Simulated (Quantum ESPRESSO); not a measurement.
**The states of the two spins in Al2CoO4**

Aim: the densities of states of Al2CoO4 in the lowest state of several starts.

Program: Quantum ESPRESSO 7.5. Level of theory: PBE with U = 3.5 eV on Co d (ortho-atomic projectors); plane waves with GBRV 1.5 PBE potentials, no spin-orbit coupling. Results are calculated unless marked as measured.

## Step 1: Starting point

It takes space group Fd-3m (No. 227, cubic). The conventional cell has a = 8.080 Å, b = 8.080 Å, c = 8.080 Å, α = 90.00°, β = 90.00°, γ = 90.00°. Nearest to Al lie 6 O at 1.91 Å. Nearest to Co lie 4 O at 1.95 Å. O has 3 Al at 1.91 Å and 1 Co at 1.95 Å nearest. Farther neighbours and most contacts between anions are not listed.

The cell comes from Materials Project 2023-11-01, a database of computed structures, and need not be the stable phase.

## Step 2: The magnetic state

This state came out lowest in a comparison of starts that is told elsewhere.

pw.in reads:

```
&CONTROL
  calculation = 'scf'
  prefix = 'pwscf'
  outdir = './tmp'
  pseudo_dir = './pseudo'
  disk_io = 'low'
/
&SYSTEM
  ibrav = 0
  celldm(1) = 8
  nat = 14
  ntyp = 4
  ecutwfc = 40
  ecutrho = 280
  nbnd = 67
  occupations = 'smearing'
  smearing = 'fd'
  degauss = 0.00146997
  nspin = 2
  starting_magnetization(1) = 0
  starting_magnetization(2) = 0.1765
  starting_magnetization(3) = -0.1765
  starting_magnetization(4) = 0
/
&ELECTRONS
  conv_thr = 2.8d-08
  electron_maxstep = 150
  mixing_beta = 0.3
/
ATOMIC_SPECIES
Al     26.9815 al_pbe_v1.uspp.F.UPF
Co1    58.9332 co_pbe_v1.2.uspp.F.UPF
Co2    58.9332 co_pbe_v1.2.uspp.F.UPF
O      15.9990 o_pbe_v1.2.uspp.F.UPF
CELL_PARAMETERS alat
   0.0000000000000    0.9543597934343    0.9543597934343
   0.9543597934343    0.0000000000000    0.9543597934343
   0.9543597934343    0.9543597934343    0.0000000000000
ATOMIC_POSITIONS crystal
Al      0.6250000000    0.1250000000    0.6250000000
Al      0.1250000000    0.6250000000    0.6250000000
Al      0.6250000000    0.6250000000    0.1250000000
Al      0.6250000000    0.6250000000    0.6250000000
Co1     0.0000000000    0.0000000000    0.0000000000
Co2     0.2500000000    0.2500000000    0.2500000000
O       0.3894718400    0.8315844900    0.3894718400
O       0.8605281600    0.8605281600    0.8605281600
O       0.3894718400    0.3894718400    0.8315844900
O       0.8315844900    0.3894718400    0.3894718400
O       0.4184155100    0.8605281600    0.8605281600
O       0.8605281600    0.8605281600    0.4184155100
O       0.3894718400    0.3894718400    0.3894718400
O       0.8605281600    0.4184155100    0.8605281600
K_POINTS automatic
6 6 6 0 0 0
HUBBARD {ortho-atomic}
U Co1-3d 3.5000
U Co2-3d 3.5000
```

On the command line:

```
$ OMP_NUM_THREADS=1 mpirun -n 2 pw.x -nk 2 -in pw.in > pw.out
```

Output:

```text
Program PWSCF v.7.5 starts

     Message from routine setup:
     using ibrav=0 with symmetry is DISCOURAGED, use correct ibrav instead

     K-points division:     npool     =       2
     Subspace diagonalization in iterative solution of the eigenvalue problem:

     bravais-lattice index     =            0
     lattice parameter (alat)  =       8.0000  a.u.
     unit-cell volume          =     890.0950 (a.u.)^3
     number of atoms/cell      =           14
     number of atomic types    =            4
     number of electrons       =        94.00
     number of Kohn-Sham states=           67
     kinetic-energy cutoff     =      40.0000  Ry
     charge density cutoff     =     280.0000  Ry
     scf convergence threshold =      2.8E-08
     mixing beta               =       0.3000
     number of iterations used =            8  plain     mixing
     Exchange-correlation= SLA  PW   PBE  PBE
                           (   1   4   3   4   0   0   0)
     Hubbard projectors: ortho-atomic
     Hubbard parameters of DFT+U (Dudarev formulation) in eV:
     U(Co1-3d) =  3.5000
     U(Co2-3d) =  3.5000

     Internal variables: lda_plus_u =T, lda_plus_u_kind = 0

     Internal variables: orbital_resolved =F, hub_pot_fix =F, apply_U = F

     celldm(1)=   8.000000  celldm(2)=   0.000000  celldm(3)=   0.000000
     celldm(4)=   0.000000  celldm(5)=   0.000000  celldm(6)=   0.000000

     crystal axes: (cart. coord. in units of alat)
               a(1) = (   0.000000   0.954360   0.954360 )
               a(2) = (   0.954360   0.000000   0.954360 )
               a(3) = (   0.954360   0.954360   0.000000 )

     reciprocal axes: (cart. coord. in units 2 pi/alat)
               b(1) = ( -0.523911  0.523911  0.523911 )
               b(2) = (  0.523911 -0.523911  0.523911 )
               b(3) = (  0.523911  0.523911 -0.523911 )

     PseudoPot. # 1 for Al read from file:
     al_pbe_v1.uspp.F.UPF
     Pseudo is Ultrasoft + core correction, Zval =  3.0

     PseudoPot. # 2 for Co read from file:
     co_pbe_v1.2.uspp.F.UPF
     Pseudo is Ultrasoft + core correction, Zval = 17.0

     PseudoPot. # 3 for Co read from file:
     co_pbe_v1.2.uspp.F.UPF
     Pseudo is Ultrasoft + core correction, Zval = 17.0

     PseudoPot. # 4 for O  read from file:
     o_pbe_v1.2.uspp.F.UPF
     Pseudo is Ultrasoft + core correction, Zval =  6.0

     atomic species   valence    mass     pseudopotential
     Al                3.00    26.98150     Al( 1.00)
     Co1              17.00    58.93320     Co( 1.00)
     Co2              17.00    58.93320     Co( 1.00)
     O                 6.00    15.99900     O ( 1.00)

     Starting magnetic structure
     atomic species   magnetization
     Al              0.000
     Co1             0.176
     Co2            -0.176
     O               0.000

     24 Sym. Ops. (no inversion) found

   Cartesian axes

     site n.     atom                  positions (alat units)
         1        Al     tau(   1) = (   0.7157698   1.1929497   0.7157698  )
         2        Al     tau(   2) = (   1.1929497   0.7157698   0.7157698  )
         3        Al     tau(   3) = (   0.7157698   0.7157698   1.1929497  )
         4        Al     tau(   4) = (   1.1929497   1.1929497   1.1929497  )
         5        Co1    tau(   5) = (   0.0000000   0.0000000   0.0000000  )
         6        Co2    tau(   6) = (   0.4771799   0.4771799   0.4771799  )
         7        O      tau(   7) = (   1.1653271   0.7433925   1.1653271  )
         8        O      tau(   8) = (   1.6425070   1.6425070   1.6425070  )
         9        O      tau(   9) = (   1.1653271   1.1653271   0.7433925  )
        10        O      tau(  10) = (   0.7433925   1.1653271   1.1653271  )
        11        O      tau(  11) = (   1.6425070   1.2205724   1.2205724  )
        12        O      tau(  12) = (   1.2205724   1.2205724   1.6425070  )
        13        O      tau(  13) = (   0.7433925   0.7433925   0.7433925  )
        14        O      tau(  14) = (   1.2205724   1.6425070   1.2205724  )

     number of k points=    16  Fermi-Dirac smearing, width (Ry)=  0.0015
                       cart. coord. in units 2pi/alat
        k(    1) = (   0.0000000   0.0000000   0.0000000), wk =   0.0046296
        k(    2) = (   0.0873186   0.0873186  -0.0873186), wk =   0.0370370
        k(    3) = (   0.1746371   0.1746371  -0.1746371), wk =   0.0370370
        k(    4) = (  -0.2619557  -0.2619557   0.2619557), wk =   0.0185185
        k(    5) = (   0.1746371   0.0000000  -0.0000000), wk =   0.0277778
        [... 11 further k-points ...]

     Dense  grid:    70481 G-vectors     FFT dimensions: (  60,  60,  60)

     Smooth grid:    30467 G-vectors     FFT dimensions: (  45,  45,  45)

     Check: negative core charge=   -0.000013
     Generating pointlists ...
     new r_m :   0.1861 (alat units)  1.4891 (a.u.) for type    1
     new r_m :   0.1902 (alat units)  1.5216 (a.u.) for type    2
     new r_m :   0.1902 (alat units)  1.5216 (a.u.) for type    3
     new r_m :   0.1861 (alat units)  1.4891 (a.u.) for type    4

     Initial potential from superposition of free atoms

     starting charge      91.9901, renormalised to      94.0000

     STARTING HUBBARD OCCUPATIONS:

     =================== HUBBARD OCCUPATIONS ===================
     ------------------------ ATOM    5 ------------------------
     Tr[ns(  5)] (up, down, total) =   5.00000  2.00000  7.00000
     Atomic magnetic moment for atom   5 =   3.00000
     [... lines left out ...]
     ------------------------ ATOM    6 ------------------------
     Tr[ns(  6)] (up, down, total) =   2.00000  5.00000  7.00000
     Atomic magnetic moment for atom   6 =  -3.00000
     [... lines left out ...]
     Number of occupied Hubbard levels =   14.0000

     Atomic wfc used for Hubbard projectors are orthogonalized

     Starting wfcs are   74 randomized atomic wfcs

     Self-consistent Calculation

     iteration #  1     ecut=    40.00 Ry     beta= 0.30
     Davidson diagonalization with overlap
     ethr =  1.00E-02,  avg # of iterations =  5.2

     =================== HUBBARD OCCUPATIONS ===================
     ------------------------ ATOM    5 ------------------------
     Tr[ns(  5)] (up, down, total) =   4.81081  1.37081  6.18162
     Atomic magnetic moment for atom   5 =   3.43999
     [... lines left out ...]
     ------------------------ ATOM    6 ------------------------
     Tr[ns(  6)] (up, down, total) =   1.37331  4.81072  6.18403
     Atomic magnetic moment for atom   6 =  -3.43741
     [... lines left out ...]
     Number of occupied Hubbard levels =   12.3657

     total energy              =    -881.40118651 Ry
     estimated scf accuracy    <       5.56187862 Ry

     total magnetization       =     0.00 Bohr mag/cell
     absolute magnetization    =     7.38 Bohr mag/cell

     iteration #  2     ecut=    40.00 Ry     beta= 0.30
     Davidson diagonalization with overlap
     ethr =  5.92E-03,  avg # of iterations =  2.0

     total energy              =    -882.79683801 Ry
     estimated scf accuracy    <       2.71504536 Ry

     total magnetization       =    -0.00 Bohr mag/cell
     absolute magnetization    =     5.87 Bohr mag/cell

     [... further iterations left out ...]

     iteration # 11     ecut=    40.00 Ry     beta= 0.30
     Davidson diagonalization with overlap
     ethr =  5.49E-10,  avg # of iterations =  2.1

     total energy              =    -883.31751303 Ry
     estimated scf accuracy    <       0.00000029 Ry

     total magnetization       =     0.00 Bohr mag/cell
     absolute magnetization    =     5.97 Bohr mag/cell

     iteration # 12     ecut=    40.00 Ry     beta= 0.30
     Davidson diagonalization with overlap
     ethr =  3.06E-10,  avg # of iterations =  2.0

     Magnetic moment per site  (integrated on atomic sphere of radius R)
     atom   1 (R=0.186)  charge=  0.4556  magn=  0.0000
     atom   2 (R=0.186)  charge=  0.4556  magn=  0.0000
     atom   3 (R=0.186)  charge=  0.4556  magn=  0.0000
     atom   4 (R=0.186)  charge=  0.4556  magn=  0.0000
     atom   5 (R=0.190)  charge= 14.2069  magn=  2.4665
     atom   6 (R=0.190)  charge= 14.2069  magn= -2.4665
     atom   7 (R=0.186)  charge=  5.4205  magn= -0.0445
     atom   8 (R=0.186)  charge=  5.4205  magn=  0.0445
     atom   9 (R=0.186)  charge=  5.4205  magn= -0.0445
     atom  10 (R=0.186)  charge=  5.4205  magn= -0.0445
     atom  11 (R=0.186)  charge=  5.4205  magn=  0.0445
     atom  12 (R=0.186)  charge=  5.4205  magn=  0.0445
     atom  13 (R=0.186)  charge=  5.4205  magn= -0.0445
     atom  14 (R=0.186)  charge=  5.4205  magn=  0.0445

     End of self-consistent calculation

     =================== HUBBARD OCCUPATIONS ===================
     ------------------------ ATOM    5 ------------------------
     Tr[ns(  5)] (up, down, total) =   4.95574  2.29565  7.25139
     Atomic magnetic moment for atom   5 =   2.66008
     [... lines left out ...]
     ------------------------ ATOM    6 ------------------------
     Tr[ns(  6)] (up, down, total) =   2.29565  4.95574  7.25139
     Atomic magnetic moment for atom   6 =  -2.66008
     [... lines left out ...]
     Number of occupied Hubbard levels =   14.5028

     [... lines left out ...]
     the Fermi energy is    10.8423 ev

!    total energy              =    -883.31751332 Ry
     estimated scf accuracy    <          5.3E-09 Ry
     smearing contrib. (-TS)   =       0.00000000 Ry
     internal energy E=F+TS    =    -883.31751332 Ry

     The total energy is F=E-TS. E is the sum of the following terms:
     one-electron contribution =    -536.68747289 Ry
     hartree contribution      =     325.44661941 Ry
     xc contribution           =    -142.74158194 Ry
     ewald contribution        =    -529.42255022 Ry
     Hubbard energy            =       0.08747232 Ry

     total magnetization       =     0.00 Bohr mag/cell
     absolute magnetization    =     5.97 Bohr mag/cell

     convergence has been achieved in  12 iterations

=------------------------------------------------------------------------------=
   JOB DONE.
=------------------------------------------------------------------------------=
```

The job ended after 2 min (2 MPI ranks of Arm Neoverse V2, shared host; peak memory 0.6 GiB; 3.9 min of CPU time).

Spin moment in the atom's sphere by atom:

```
atom  spin moment in the atom's sphere (μB)
 Al1                                   0.00
 Al2                                   0.00
 Al3                                   0.00
 Al4                                   0.00
 Co5                                   2.47
 Co6                                  -2.47
  O7                                  -0.04
  O8                                   0.04
  O9                                  -0.04
 O10                                  -0.04
 O11                                   0.04
 O12                                   0.04
 O13                                  -0.04
 O14                                   0.04
```

This step gave:

| Item | Value |
| --- | --- |
| smearing term TS | 0 eV |
| magnetization | 0 μB |
| absolute magnetization | 5.969 μB |
| final state | antiferromagnetic |

[end of part 1 of 2]

[Logs and program files are shortened in this print: banners, set-up blocks, solver, clock and traceback lines can be left out without a mark of their own.]

[Logs are printed without paths, hosts, clocks, repeated set-up lines and the standing remarks that a program may print on its own settings, such as how far it seeks lower states.]

[Hosts, paths, dates, database ids (printed as entryN), source tags and the programs' standing remarks are cut or masked in the printed files.]

[Where a cell is said to come from a database of computed structures, the database is the Materials Project.]
